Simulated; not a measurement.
# Monolayer SrBi2O4: surface electronic structure

How far below the vacuum do the levels of monolayer SrBi2O4 lie, and where along the normal do they sit? Spin–orbit coupling is left out of the bands unless a step names it.

Method: DFT, LDA, plane-wave PAW, default files, scalar-relativistic.

Most raw output is cut from this account.

## 1. The structure

It takes space group C2/m (No. 12, monoclinic). The conventional cell has a = 19.576 Å, b = 4.339 Å, c = 6.209 Å, α = 90.00°, β = 95.59°, γ = 90.00°. Nearest to Bi lie 4 O at 2.03 to 2.28 Å. Bi has 4 O at 2.05 to 2.28 Å nearest. Nearest to Sr lie 7 O at 2.51 to 2.84 Å. Nearest to O lie 3 Bi at 2.16 to 2.28 Å. Nearest to O lie 1 Bi at 2.05 Å and 3 Sr at 2.51 to 2.67 Å. Nearest to O lie 1 Bi at 2.03 Å and 3 Sr at 2.51 to 2.60 Å. Farther neighbours and most contacts between anions are not listed.

## 2. The crystal that the slab is cut from

The crystal itself, as given and without relaxation, is the reference for what the surface changes.

input.yaml

```yaml
crystal:
  lattice:
    - [9.7881995865, -2.1695304453, 0.0]
    - [9.7881995865, 2.1695304453, 0.0]
    - [-0.6050911319, 0.0, 6.1798330468]
  atoms:
    - { symbol: Bi, position: [0.09762608, 0.09762608, 0.82601891] }
    - { symbol: Bi, position: [0.90237392, 0.90237392, 0.17398109] }
    - { symbol: Bi, position: [0.42033177, 0.42033177, 0.72532146] }
    - { symbol: Bi, position: [0.57966823, 0.57966823, 0.27467854] }
    - { symbol: Sr, position: [0.23837716, 0.23837716, 0.25644472] }
    - { symbol: Sr, position: [0.76162284, 0.76162284, 0.74355528] }
    - { symbol: O, position: [0.59005016, 0.59005016, 0.93219433] }
    - { symbol: O, position: [0.40994984, 0.40994984, 0.06780567] }
    - { symbol: O, position: [0.32039009, 0.32039009, 0.59261122] }
    - { symbol: O, position: [0.67960991, 0.67960991, 0.40738878] }
    - { symbol: O, position: [0.20168658, 0.20168658, 0.85769351] }
    - { symbol: O, position: [0.79831342, 0.79831342, 0.14230649] }
    - { symbol: O, position: [0.0932668, 0.0932668, 0.17374723] }
    - { symbol: O, position: [0.9067332, 0.9067332, 0.82625277] }
kpoints:
  mp_grid: { grid: [6, 6, 6] }
scf:
  occupations: { method: fermi_dirac, width: 0.02 }
  n_extra_bands: 14
hamiltonian:
  xc: lda
  pseudopotentials: { kind: paw }
output:
  forces: true
  stress: true
  dos:
    projected: true
    de: 0.05
    e_range: [-30, 12]
    nscf_kmesh: { grid: [10, 10, 6] }
```

On the command line:

```sh
dft run input.yaml --threads 4 --pin off --max-ram 14336MiB --backend cpu --events-out ev --progress --plain --runs-dir out
```

The job ended after 97 s (4 threads of Arm Neoverse V1, shared host; peak memory 1.8 GiB).

This step gave:

```
free energy                                    : -59678.1844 eV
Fermi energy                                   : 8.138 eV
symmetry operations                            : 4
pressure                                       : -4.058 GPa
gap on the k-mesh                              : 2.576 eV
zero of energy                                 : valence-band maximum
share of occupied states in no projected shell : 0.0075 of the occupied states in the window
```

Simulated valence spectra by photon energy, shown to 13 eV, since a deeper line would dwarf them at some energies; the 100 % can be that line's tail at the edge; this run's widths, added to any smearing of the DOS itself: Gaussian 0.15 eV, Lorentzian 0.1 eV. The intensity by binding energy, zero at the valence-band maximum; values in % of the maximum within 13 eV:

```csv
binding energy (eV),21.2 eV,100 eV,1486.7 eV,5414.7 eV,5950 eV
-1.0,0.879,0.881,0.632,0.382,0.369
-0.5,1.86,1.85,1.12,0.682,0.663
0.0,17.0,16.9,8.79,5.76,5.68
0.5,91.9,91.3,42.0,24.4,23.9
1.0,96.2,96.2,39.8,18.6,18.0
1.5,65.4,64.7,32.9,18.3,17.8
2.0,49.9,47.1,32.9,23.2,22.7
2.5,51.4,48.0,36.8,26.3,25.6
3.0,31.7,28.6,24.7,19.2,18.8
3.5,30.9,27.2,27.7,22.6,22.2
4.0,30.0,25.6,29.2,24.6,24.1
4.5,10.6,9.07,10.4,8.77,8.60
5.0,11.3,9.78,9.87,8.32,8.14
5.5,0.871,0.814,1.28,0.957,0.929
6.0,0.430,0.441,1.05,0.767,0.743
6.5,0.338,0.379,1.32,1.01,0.989
7.0,0.875,1.16,7.18,6.43,6.39
7.5,2.97,3.86,26.4,24.4,24.3
8.0,2.97,3.71,23.4,21.7,21.7
8.5,3.22,3.93,22.8,21.4,21.3
9.0,8.00,9.09,53.3,52.4,52.4
9.5,12.9,14.1,81.2,81.2,81.2
10.0,0.540,0.676,4.25,3.64,3.59
10.5,0.191,0.314,2.36,1.60,1.54
11.0,0.116,0.257,2.32,1.33,1.26
11.5,-,0.259,2.79,1.45,1.35
12.0,-,0.303,3.95,1.89,1.75
12.5,-,0.431,6.95,3.15,2.89
```

Recipe: projected DOS times atomic cross section and asymmetry factor (unpolarised light, 90° from the beam), occupied states only, Fermi edge at 300 K, a Lorentzian width of 0.1 eV growing by 0 eV per eV of binding energy, and a resolution of 0.15 eV. Curves are cut 10 eV under the photon energy, above any shell that the free atom's threshold puts out of reach, or at the lower edge of the window: 11.2 eV at 21.2 eV, 23.4 eV at 100 eV, 23.4 eV at 1486.7 eV, 23.4 eV at 5414.7 eV and 23.4 eV at 5950 eV. Matrix elements of the solid and inelastic losses aren't modelled, nor non-dipole terms, which matter above 3 keV.

How the area divides among the shells (%):

```csv
shell,21.2 eV,100 eV,1486.7 eV,5414.7 eV,5950 eV
Bi 6s,2.3,0.3,2.1,4.4,4.8
Bi 6p,8.9,0.4,1.4,2.9,3.1
Bi 5d,0.0,50.6,77.5,81.4,81.0
Sr 4p,0.0,1.4,10.4,7.5,7.4
O 2s,0.0,12.5,7.4,3.5,3.5
O 2p,87.0,34.7,1.0,0.1,0.1
Sr 4d*,1.8,0.0,0.1,0.0,0.0
```

## 3. Relaxing the atoms

System of this step: SrBi2O4. The cell holds 14 atoms: 4 Bi, 8 O and 2 Sr. Its edges and angles: a = 4.339 Å, b = 6.209 Å, c = 21.637 Å, α = 90.0°, β = 90.0°, γ = 90.0°. It derives from SrBi2O4. How the cell was made: sheets cut from a layered crystal; 1 sheet. Regions: L1, 4 atoms (2 Bi and 2 O); L2, 2 atoms (2 O); L3, 1 atom (1 Sr); in, 3 atoms (1 Sr and 2 O); rest, 4 atoms (2 Bi and 2 O). Vacuum lies along c.

The cut or typed positions aren't at rest, and spectra shift with geometry, so the relaxation comes first. A dispersion term is on. Its parameters are those fitted for PBE, a rough choice beside LDA, which binds strongly by itself.

input.yaml

```yaml
crystal:
  lattice:
    - [4.339060891, 0.0, 0.0]
    - [0.0, 6.20938578, 0.0]
    - [0.0, 0.0, 21.6372254022]
  atoms:
    - { symbol: Bi, position: [0.0, 0.596185103, 0.65337515] }
    - { symbol: O, position: [0.0, 0.9418589, 0.644026747] }
    - { symbol: O, position: [0.5, 0.701294231, 0.641130325] }
    - { symbol: Bi, position: [0.5, 0.05036183, 0.637205014] }
    - { symbol: O, position: [0.0, 0.494179429, 0.563382719] }
    - { symbol: O, position: [0.5, 0.0506572, 0.543503793] }
    - { symbol: Sr, position: [0.5, 0.663178247, 0.51046578] }
    - { symbol: Sr, position: [0.0, 0.183209337, 0.48953422] }
    - { symbol: O, position: [0.0, 0.795730384, 0.456496207] }
    - { symbol: O, position: [0.5, 0.352208156, 0.436617281] }
    - { symbol: Bi, position: [0.0, 0.796025754, 0.362794986] }
    - { symbol: O, position: [0.0, 0.145093353, 0.358869675] }
    - { symbol: O, position: [0.5, 0.904528685, 0.355973253] }
    - { symbol: Bi, position: [0.5, 0.250202481, 0.34662485] }
kpoints:
  mp_grid: { grid: [6, 4, 1] }
scf:
  occupations: { method: fermi_dirac, width: 0.02 }
  n_extra_bands: 12
hamiltonian:
  xc: lda
  pseudopotentials: { kind: paw }
  dispersion: d3bj
output:
  forces: true
  write_potential: true
  volumetric_format: []
relax:
  f_tol: 0.03
  max_steps: 45
  cell: { fix: [c, alpha, beta] }
```

Wall time 2.5 min (4 threads); peak memory 1.4 GiB; 9.3 min of CPU time.

Relaxation path:

```csv
step,energy less that of the first step (eV),largest force component (eV/Å),pressure (GPa),volume (Å³)
1,0.0000,0.7646,-2.55,582.97
2,-0.2386,0.6344,1.52,543.53
3,-0.4593,0.1814,-0.10,542.26
4,-0.4987,0.1174,-0.03,538.36
5,-0.6123,0.3130,0.24,520.02
6,-0.6436,0.3364,0.23,510.83
7,-0.6650,0.1046,0.04,515.28
8,-0.6627,0.0812,0.05,518.36
9,-0.6638,0.0211,0.00,518.97
10,-0.6653,0.0061,0.05,518.19
11*,-0.6121,0.0071,-0.12,518.19
12,-0.6231,0.0435,-0.03,513.23
13,-0.6225,0.0164,0.03,513.78
14*,-0.6159,0.0161,0.01,513.78
```

Relaxation steps marked * repeat the geometry before them on a plane-wave basis chosen anew for their cell, so energy and pressure can jump there.

The run keeps the 4 symmetry operations that it works with, so distortions that break them were not tested.

```csv
cell as run,before,after,change
a (Å),4.339,4.225,-2.6 %
b (Å),6.209,5.620,-9.5 %
```

The atoms that moved most (Å, along periodic axes as changes of fractional coordinates times the final cell, across vacuum about the mean position):

```csv
atom,dx,dy,dz,length
Bi4,0.000,0.416,-0.257,0.489
Bi11,0.000,-0.416,0.257,0.489
O13,0.000,-0.298,0.181,0.349
O2,0.000,0.298,-0.181,0.349
O6,0.000,0.185,-0.226,0.292
O9,0.000,-0.185,0.226,0.292
O5,0.000,-0.161,0.225,0.277
O10,0.000,0.161,-0.225,0.277
```

This step gave:

* free energy: -59680.8994 eV
* Fermi energy: 2.709 eV
* pressure: 0.01217 GPa
* gap on the k-mesh: 3.244 eV
* ionisation potential, upper face: 4.923 eV
* upper vacuum level less the lowest empty level (Kohn–Sham affinity): 1.679 eV
* ionisation potential, lower face: 4.923 eV

Moves this large partly reflect the lattice, which isn't this functional's own: the parent crystal stands at -4.1 GPa.

## 4. Bands by layer

The main run: bands along the zone's path, the projected DOS and the planar potential.

input.yaml

```yaml
crystal:
  lattice:
    - [4.2253263388, 0.0, 0.0]
    - [0.0, 5.6197249895, 0.0]
    - [0.0, 0.0, 21.6372254022]
  atoms:
    - { symbol: Bi, position: [0.0, 0.6299503296, 0.6577166579] }
    - { symbol: O, position: [0.0, 0.9949112034, 0.6356458514] }
    - { symbol: O, position: [0.5, 0.7346260605, 0.6370058522] }
    - { symbol: Bi, position: [0.5, 0.1243632892, 0.6253343897] }
    - { symbol: O, position: [0.0, 0.4655682876, 0.5738013047] }
    - { symbol: O, position: [0.5, 0.083566892, 0.5330618286] }
    - { symbol: Sr, position: [0.5, 0.6541652387, 0.5177204988] }
    - { symbol: Sr, position: [0.0, 0.1922223456, 0.4822795012] }
    - { symbol: O, position: [0.0, 0.7628206923, 0.4669381714] }
    - { symbol: O, position: [0.5, 0.3808192967, 0.4261986953] }
    - { symbol: Bi, position: [0.0, 0.7220242951, 0.3746656103] }
    - { symbol: O, position: [0.0, 0.1117615238, 0.3629941478] }
    - { symbol: O, position: [0.5, 0.8514763809, 0.3643541486] }
    - { symbol: Bi, position: [0.5, 0.2164372547, 0.3422833421] }
kpoints:
  mp_grid: { grid: [6, 6, 1] }
scf:
  occupations: { method: fermi_dirac, width: 0.02 }
  n_extra_bands: 14
hamiltonian:
  xc: lda
  pseudopotentials: { kind: paw }
output:
  forces: true
  write_potential: true
  volumetric_format: []
  dos:
    projected: true
    de: 0.05
    e_range: [-30, 12]
    method: { smearing: { sigma: 0.12, scheme: gaussian } }
  eigenstates:
    kpoints:
      - [0.5, 0.0, 0.0]
      - [0.45, 0.0, 0.0]
      - [0.4, 0.0, 0.0]
      - [0.35, 0.0, 0.0]
      - [0.3, 0.0, 0.0]
      - [0.25, 0.0, 0.0]
      # [... 28 more points ...]
      - [0.5, 0.125, 0.0]
      - [0.5, 0.0625, 0.0]
    e_range: [-8.0, 6.0]
    unfold:
      supercell_matrix: [[1, 0, 0], [0, 1, 0], [0, 0, 1]]
      layers:
        axis: 3
        edges: [0.157416, 0.426583, 0.426683, 0.573315, 0.573415, 0.842582]
```

Wall time 44 s (4 threads); peak memory 1.6 GiB.

Numbers from this step:

```
free energy                                    : -59678.0253 eV
Fermi energy                                   : 2.713 eV
share of occupied states in no projected shell : 0.0078 of the occupied states in the window
```

A(k,E), total over k along the path and E. Zero: valence-band maximum.

Ten even steps from '_' (0.1 eV⁻¹) to '@' (9.9 eV⁻¹), each cell a mean:
```
++++==----------------============++++++====++++++==------==++++**++++++++
::::::--==========++++++++====------------::::....::::::..........::----::
++****++====++++++====--------------::--..________::::::::::::--::----==++
======++**++==--::::::::::--::::........::====----::......::::::--------==
....::::::..::::::::::----::..::::------::::::----==--::::......------::..
::::......::::::::::::::----==++========++++++==::::--==++++++==--::::::::
____________________________________....______..::::..____________________
__________________________________________________________________________
__________________________________________________________________________
__________________________________________________________________________
__________________________________________________________________________
::----------::::::::::::::::::::::::::::::::::::::::::............::::::::
@@%%####**********############************####################%%@@@@@@@@@@
##########@@@@############################****####**##%%%%%%%%%%##########
----==++**++++****++++++++++++++==========++******##**++++++++++======----
++++++==--::--======----------==========++**++++++++++##%%%%**++==++++++++
--------====--::::::----------------==----::::----++++++==========--------
..::--==--....::::----------==++++++++++========++==--------==++++--::....
++--..__..::::..::::::::::::................::--..________________::====++
____..::::::--++::______________........::::..____________________________
________________..::::::::::::::::::....__________________________________
__________________________________________________________________________
```
Columns: k along the path (Å⁻¹) from 0 to 2.61; rows upwards: E (eV) from -6.07 to 6.84.

A(k,E), top over k along the path and E. Zero: valence-band maximum.

Values in eV⁻¹, 12 rows by 16 columns, each cell a mean:
```
1.17 0.97 1.12 1.16 1.49 1.39 1.13 1.29 1.21 1.01 1.19 1.07 1.12 1.25 1.47 1.41
2.16 2.15 1.91 1.62 1.26 1.27 1.10 0.94 0.90 0.76 0.82 0.88 0.88 1.01 1.41 1.89
1.33 1.38 1.36 1.18 1.03 1.15 1.53 1.51 1.51 1.65 1.52 1.44 1.52 1.77 1.58 1.37
0.14 0.11 0.15 0.43 0.59 0.53 0.55 0.78 0.81 0.81 0.82 0.80 0.70 0.35 0.17 0.15
0.05 0.05 0.04 0.05 0.05 0.05 0.05 0.06 0.06 0.06 0.06 0.06 0.06 0.05 0.05 0.05
0.09 0.10 0.08 0.07 0.08 0.08 0.08 0.08 0.08 0.08 0.08 0.08 0.08 0.08 0.09 0.09
1.87 1.61 1.27 1.23 1.34 1.35 1.34 1.35 1.36 1.41 1.49 1.42 1.33 1.46 1.77 1.95
1.83 2.03 2.34 2.16 1.94 1.94 1.89 1.78 1.76 1.99 2.21 2.11 2.07 2.10 1.94 1.78
1.49 1.23 1.12 1.27 1.28 1.15 0.98 1.02 1.32 1.42 1.44 2.24 2.64 2.11 1.69 1.58
1.04 1.34 1.04 0.80 1.13 1.45 1.91 2.03 1.74 1.44 1.72 1.32 1.08 1.38 1.40 1.00
0.83 0.82 1.25 1.43 0.69 0.52 0.47 0.63 0.79 0.85 0.29 0.07 0.06 0.09 0.29 0.77
0.04 0.06 0.08 0.22 0.71 0.70 0.56 0.36 0.20 0.06 0.03 0.02 0.02 0.03 0.03 0.04
```
Columns: k along the path (Å⁻¹) from 0 to 2.61; rows upwards: E (eV) from -6.07 to 6.84.

A(k,E), middle over k along the path and E. Zero: valence-band maximum.

Ten even steps from '0' (0.02 eV⁻¹) to '9' (3.67 eV⁻¹), each cell a mean:
```
3332211223334444122222222223344543333
0012333322222111000000000000000001110
2221111111111000000000000000000001112
1111111110001110000001111000111111111
0000000000000000000000011111000001000
0000000000000011111111110001111100000
0000000000000000000000000000000000000
0000000000000000000000000000000000000
0000000000000000000000000000000000000
0000000000000000000000000000000000000
0000000000000000000000000000000000000
1222233332222222222222211111111111111
9999867777888877777778888877778899999
9999999889998999999987666789999888999
3345666667677765544433456654334554433
5554333443333445555567765445554444555
2222332211111111112222223333333333332
0012111111111122222222222233333321000
1100000000000000000000010000000001111
0000000000000000000000000000000000000
0000000000000000000000000000000000000
0000000000000000000000000000000000000
```
Columns: k along the path (Å⁻¹) from 0 to 2.61; rows upwards: E (eV) from -6.07 to 6.84.

Peaks of A(k,E) at the labelled points: for each region the eleven nearest the zero at most, each over 6 % of that point's highest, and the highest may be left out; weight and spread sum the levels within three half widths or 0.3 eV, so near peaks share levels. Peaks of the spectral function, the first 40 of 132 rows:

```csv
point,weight on,E (eV),A (1/eV),weight near the peak,rms spread of levels (eV)
X,total,-4.09,7.446,4,0.119
X,total,-3.87,7.501,4,0.119
X,total,-2.77,7.134,2,0
X,total,-2.39,7.949,4,0.122
X,total,-2.15,7.864,4,0.122
X,total,-1.53,7.474,2,0
X,total,-1.11,9.237,4,0.086
X,total,-0.97,9.686,6,0.173
X,total,-0.71,9.36,6,0.201
X,total,-0.29,13.92,6,0.09
X,total,3.85,6.578,2,0
X,top,-4.09,3.254,1.751,0.119
X,top,-3.87,3.257,1.751,0.119
X,top,-2.77,2.366,0.658,0
X,top,-2.39,2.972,1.243,0.116
X,top,-2.15,1.966,1.243,0.116
X,top,-1.53,2.46,0.683,0
X,top,-0.95,2.758,1.633,0.164
X,top,-0.71,3.145,1.827,0.191
X,top,-0.29,4.853,1.955,0.084
X,top,3.85,2.885,0.879,0
X,top,4.65,3.078,0.895,0
X,middle,-4.09,0.935,0.496,0.119
X,middle,-3.87,0.984,0.496,0.119
X,middle,-2.77,2.399,0.683,0
X,middle,-2.37,2.034,1.512,0.107
X,middle,-2.15,3.927,1.512,0.107
X,middle,-1.53,2.549,0.633,0
X,middle,-1.13,5.415,2.171,0.083
X,middle,-0.71,3.063,2.34,0.213
X,middle,-0.45,4.491,2.645,0.162
X,middle,-0.31,4.204,2.085,0.095
X,middle,3.85,0.783,0.235,0
Γ,total,-4.03,4.675,2,0.071
Γ,total,-3.93,4.762,2,0.071
Γ,total,-3.47,5.179,2,0.061
Γ,total,-2.69,6.473,3,0.098
Γ,total,-2.29,4.446,2,0.123
Γ,total,-1.53,10.73,5,0.131
Γ,total,-1.23,9.547,6,0.186
```

The DOS has structure finer than the step of the table below, so its rows give means over 1 eV, whole bins alone (the curve runs from -23.6 to 6.31 eV). Peaks (eV: height): total -21.3: 94.2, -13.6: 21.6, -1.0: 18.1, 3.8: 11.7; O 2p -3.4: 7.30, -2.5: 9.33, -1.5: 13.8, -1.0: 16.2; Bi 6p 3.8: 6.04, 4.5: 5.16, 5.1: 4.46, 6.2: 2.57; Bi 6s -17.9: 1.11, -9.3: 5.74, -8.5: 3.20, -7.5: 2.29; O 2s -17.9: 3.93, -17.5: 3.14, -16.1: 6.12, -15.6: 8.10.

* holds the states left over by the projection beside any projected weight of its own. Table of DOS by E, zero at the valence-band maximum; means over each step; 7 of 10 lines; values in states/eV/cell:

```csv
E (eV),total,O 2p,Bi 6p,Bi 6s,O 2s,Sr 4d*,Sr 4p
-23,0,0,0,0,0,0,0
-22,13.1,0.0807,0.0399,0.00734,0.542,0,0.00304
-21,26.9,0.0903,0.0115,0.00567,0.0893,0,0.00182
-20,0,0,0,0,0,0,0
-19,0,0,0,0,0,0,0
-18,2.46,0.0357,0.258,0.423,1.56,0,0.0441
-17,2.73,0.0420,0.321,0.251,1.78,0,0.180
-16,8.19,0.0567,0.672,0.224,5.86,0,0.819
-15,2.63,0.00975,0.128,0.0206,2.19,0,0.104
-14,6.54,0.187,0.0285,0.0441,0.317,0,5.94
-13,5.46,0.147,0.0359,0.135,0.618,0,4.49
-12,0,0,0,0,0,0,0
-11,0,0,0,0,0,0,0
-10,0.710,0.168,0.0130,0.437,0.0782,0.00205,0
-9,4.72,1.06,0.109,2.92,0.552,0.0134,0
-8,1.54,0.269,0.0719,0.936,0.247,0.00406,0
-7,1.03,0.150,0.0528,0.645,0.176,0.00346,0
-6,5.5e-4,2.8e-4,1.1e-4,1.2e-4,3.2e-5,0,0
-5,1.75,1.18,0.505,0.0129,0.0258,0.0122,0
-4,4.76,3.14,1.33,0.0769,0.115,0.0483,0
-3,7.88,5.64,1.70,0.104,0.150,0.111,0
-2,10.3,8.16,1.28,0.166,0.141,0.213,0
-1,15.9,14.0,0.824,0.372,0.0776,0.395,0
0,7.45,6.34,0.457,0.409,0.0211,0.162,0
1,0,0,0,0,0,0,0
2,0,0,0,0,0,0,0
3,0.752,0.138,0.447,0.0204,0.0722,0.0709,0
4,8.05,1.65,4.29,0.288,0.471,1.31,0
5,6.74,1.26,3.55,0.156,0.257,1.46,0
```

(Continued in part 2 of 2.)

[Logs are printed without paths, hosts, clocks, repeated set-up lines and the standing remarks that a program may print on its own settings, such as how far it seeks lower states.]

[Hosts, paths, dates, database ids (printed as entryN), source tags and the programs' standing remarks are cut or masked in the printed files.]

[Maps of the electrostatic potential energy from the program leave out the sawtooth potential of an applied field or a dipole correction, so their vacuum need not be flat; work functions include it.]
